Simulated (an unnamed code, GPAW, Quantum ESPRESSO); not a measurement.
# Angle-resolved view of monolayer H-TaSe2, part 7 of 7

Wanted: the bands by layer, the work function or ionisation potential, and valence spectra of monolayer H-TaSe2. The plain 1×1 cell leaves out the charge-density wave that the real sheet forms.

What experiments report for this system:
- Band energy, second non-dispersive CDW state, below Fermi level: 0.9 eV (ARPES; MBE monolayer on bilayer graphene; Weak non-dispersive feature seen near graphene K point, overlapping graphene pi bands; charge-density-wave phase on a substrate.). “Controlling structure and interfacial interaction of monolayer TaSe2 on bilayer graphene”, 2024, arxiv:2407.19207.
- Band energy, lower non-dispersive band, below Fermi level: 0.9 eV (ARPES; MBE-grown monolayer on bilayer graphene; 10 K; Weak non-dispersive state, seen in the graphene K-point spectrum and overlapping graphene pi bands; charge density wave phase). “Controlling structure and interfacial interaction of monolayer TaSe2 on bilayer graphene”, 2024, pmc:11018566.

unnamed code, Quantum ESPRESSO 7.5 and GPAW 26.7.0; DFT, PBEsol, plane-wave PAW, default files, scalar-relativistic (the session's first sound run).

So far, work function, upper face (eV): step 2 (bands by layer, PBEsol) 5.42; step 3 (with spin–orbit coupling, PBEsol spin-orbit) 5.34; step 5 (Quantum ESPRESSO: planar potential) 5.42.

## 8. GPAW, plane waves (continued)

Level of this step: DFT, PBEsol, PAW datasets of GPAW, plane waves, scalar-relativistic (GPAW).

From the Fermi level. The planar mean, electrostatic potential by z:

z (Å), planar mean, electrostatic potential (eV) and a bar from the least value:
```
      0.0        5.4 ##############################
      0.5        5.4 ##############################
      1.0        5.4 ##############################
      1.5        5.4 ##############################
      2.0        5.4 ##############################
      2.5        5.4 ##############################
      3.0        5.4 ##############################
      3.5        5.4 ##############################
      4.0        5.4 ##############################
      4.5        5.4 ##############################
      5.0        5.4 ##############################
      5.5        5.3 ##############################
      6.0        4.9 #############################
      6.5        2.8 ###########################
      7.0       -5.6 ################
      7.5      -18.6 
      8.0       -7.5 ##############
      8.5       -7.1 ##############
      9.0      -18.2 #
      9.5      -14.6 #####
     10.0       -5.2 #################
     10.5      -11.7 #########
     11.0      -16.3 ###
     11.5       -1.4 #####################
     12.0        3.9 ############################
     12.5        5.1 ##############################
     13.0        5.4 ##############################
     13.5        5.4 ##############################
     14.0        5.4 ##############################
     14.5        5.4 ##############################
     15.0        5.4 ##############################
     15.5        5.4 ##############################
     16.0        5.4 ##############################
     16.5        5.4 ##############################
     17.0        5.4 ##############################
     17.5        5.4 ##############################
     18.0        5.4 ##############################
```

The DOS has structure finer than the step of the table below, so its rows give means over 0.5 eV, whole bins alone (the curve runs from -15.4 to 4.9 eV). Peaks (eV: height): -12.20: 4.77, -3.60: 3.93, -2.70: 4.02, -1.40: 6.05, -0.10: 2.93, 2.70: 3.44, 3.20: 5.56.

The DOS by E, zero at the Fermi level; means over each step:

E (eV), DOS (states/eV/cell) and a bar:
```
    -15.0       0.00 
    -14.5       0.02 
    -14.0       0.46 ###
    -13.5       0.63 ####
    -13.0       1.35 #########
    -12.5       3.64 #########################
    -12.0       1.91 #############
    -11.5       0.00 
    -11.0       0.00 
    -10.5       0.00 
    -10.0       0.00 
     -9.5       0.00 
     -9.0       0.00 
     -8.5       0.00 
     -8.0       0.00 
     -7.5       0.00 
     -7.0       0.00 
     -6.5       0.00 
     -6.0       0.05 
     -5.5       1.12 ########
     -5.0       2.00 ##############
     -4.5       2.35 ################
     -4.0       2.27 ################
     -3.5       2.58 ##################
     -3.0       1.85 #############
     -2.5       2.82 ###################
     -2.0       1.91 #############
     -1.5       4.40 ##############################
     -1.0       2.23 ###############
     -0.5       1.07 #######
      0.0       2.29 ################
      0.5       1.03 #######
      1.0       0.03 
      1.5       0.00 
      2.0       0.01 
      2.5       1.49 ##########
      3.0       3.63 #########################
      3.5       4.08 ############################
      4.0       2.83 ###################
      4.5       1.21 ########
```

Levels are drawn here with a half width of 0.08 eV, so heights of A(k,E) don't compare between steps with other widths.

## 9. Cross-check between programs

Same cell, functional and SCF mesh; potentials, basis and cutoffs are each program's own. Levels count from each run's own zero.

| quantity | unnamed code | QE | GPAW |
| --- | --- | --- | --- |
| work function, upper face (eV) | 5.42 | 5.42 | 5.43 |
| level at S (eV) | -0.73 | -0.73 | -0.73 |
| level at S (eV) | -0.73 | -0.73 | -0.73 |
| level at S (eV) | -0.38 | -0.38 | -0.37 |
| level at S (eV) | -0.38 | -0.38 | -0.37 |
| level at Γ (eV) | -0.69 | -0.69 | -0.69 |
| level at Γ (eV) | -0.69 | -0.69 | -0.69 |
| level at Γ (eV) | 0.61 | 0.61 | 0.61 |
| level at Γ (eV) | 0.61 | 0.61 | 0.61 |
| level at N (eV) | -0.72 | -0.72 | -0.72 |
| level at N (eV) | -0.72 | -0.72 | -0.72 |
| level at N (eV) | -0.38 | -0.38 | -0.38 |
| level at N (eV) | -0.38 | -0.38 | -0.38 |

## 10. What came out

| Quantity | Value |
| --- | --- |
| work function | 5.42 eV |

**Reading.** The Fermi level of monolayer H-TaSe2 lies 5.42 eV below the vacuum. At 21.2 eV the valence spectrum has its highest listed peaks within 10.8 eV at 0.2 eV (Ta 5d), 1.4 eV (Se 4p), 2.6 eV (Ta 5d), 3.7 eV (Se 4p) and 4.6 eV (mixed, Se 4p leading). At 1486.7 eV the valence spectrum has its highest listed peaks within 13 eV at 1.4 eV (Se 4p), 2.6 eV (Se 4p), 3.7 eV (Se 4p), 4.6 eV (Se 4p) and 12.3 eV (Se 4s). The shell named is the one with most of the intensity, cross sections included, not always the one with most states there. In the main run, from 1486.7 eV towards hard X-rays the Se 4s share grows by 15 points, as its cross section falls more slowly with photon energy than those of the shells it gains on. With spin-orbit coupling on, the work function moves from 5.42 to 5.34 eV. The plane-wave programs agree on the work function, upper face to 0.01 eV. Over the 12 levels in this table, those of QE differ from the unnamed code's by 0.002 eV on average and 0.002 eV at most, matching each to the nearest level within 0.3 eV. Over the 12 levels in this table, those of GPAW differ from the unnamed code's by 0.002 eV on average and 0.003 eV at most, matching each to the nearest level within 0.3 eV. No difference from the measured values is worked out, since they weren't matched one to one with these outputs. This material forms a charge-density wave below an ordering temperature, which the 1×1 cell can't hold. The in-plane lattice is the parent's, not this functional's own. Small or evenly spaced maxima in the DOS and spectra can be ripples of the k-mesh.

Measured cost of this study's runs, whether or not they are used above (TaSe2, 3 atoms), on shared hosts:

| program | run | level | k-mesh | cutoff | hardware | wall time |
| --- | --- | --- | --- | --- | --- | --- |
| unnamed code | SCF, states at listed k-points, fields at the nuclei and DOS | PBEsol, spin-polarised | 12×12×1 | 420 eV | 4 threads of Intel Xeon at 2.70GHz | 35 s |
| unnamed code | SCF and bands | PBEsol, spin-orbit | 12×12×1 | 420 eV | 4 threads of Intel Xeon at 2.70GHz | 3.6 min |

Each time is that of one step. Some steps read the files of earlier runs, which need not all be listed here.

[Logs are printed without paths, hosts, clocks, repeated set-up lines and the standing remarks that a program may print on its own settings, such as how far it seeks lower states.]

[Hosts, paths, dates, database ids (printed as entryN), source tags and the programs' standing remarks are cut or masked in the printed files.]

[Maps of the electrostatic potential energy from the unnamed code leave out the sawtooth potential of an applied field or a dipole correction, so their vacuum need not be flat; work functions include it.]
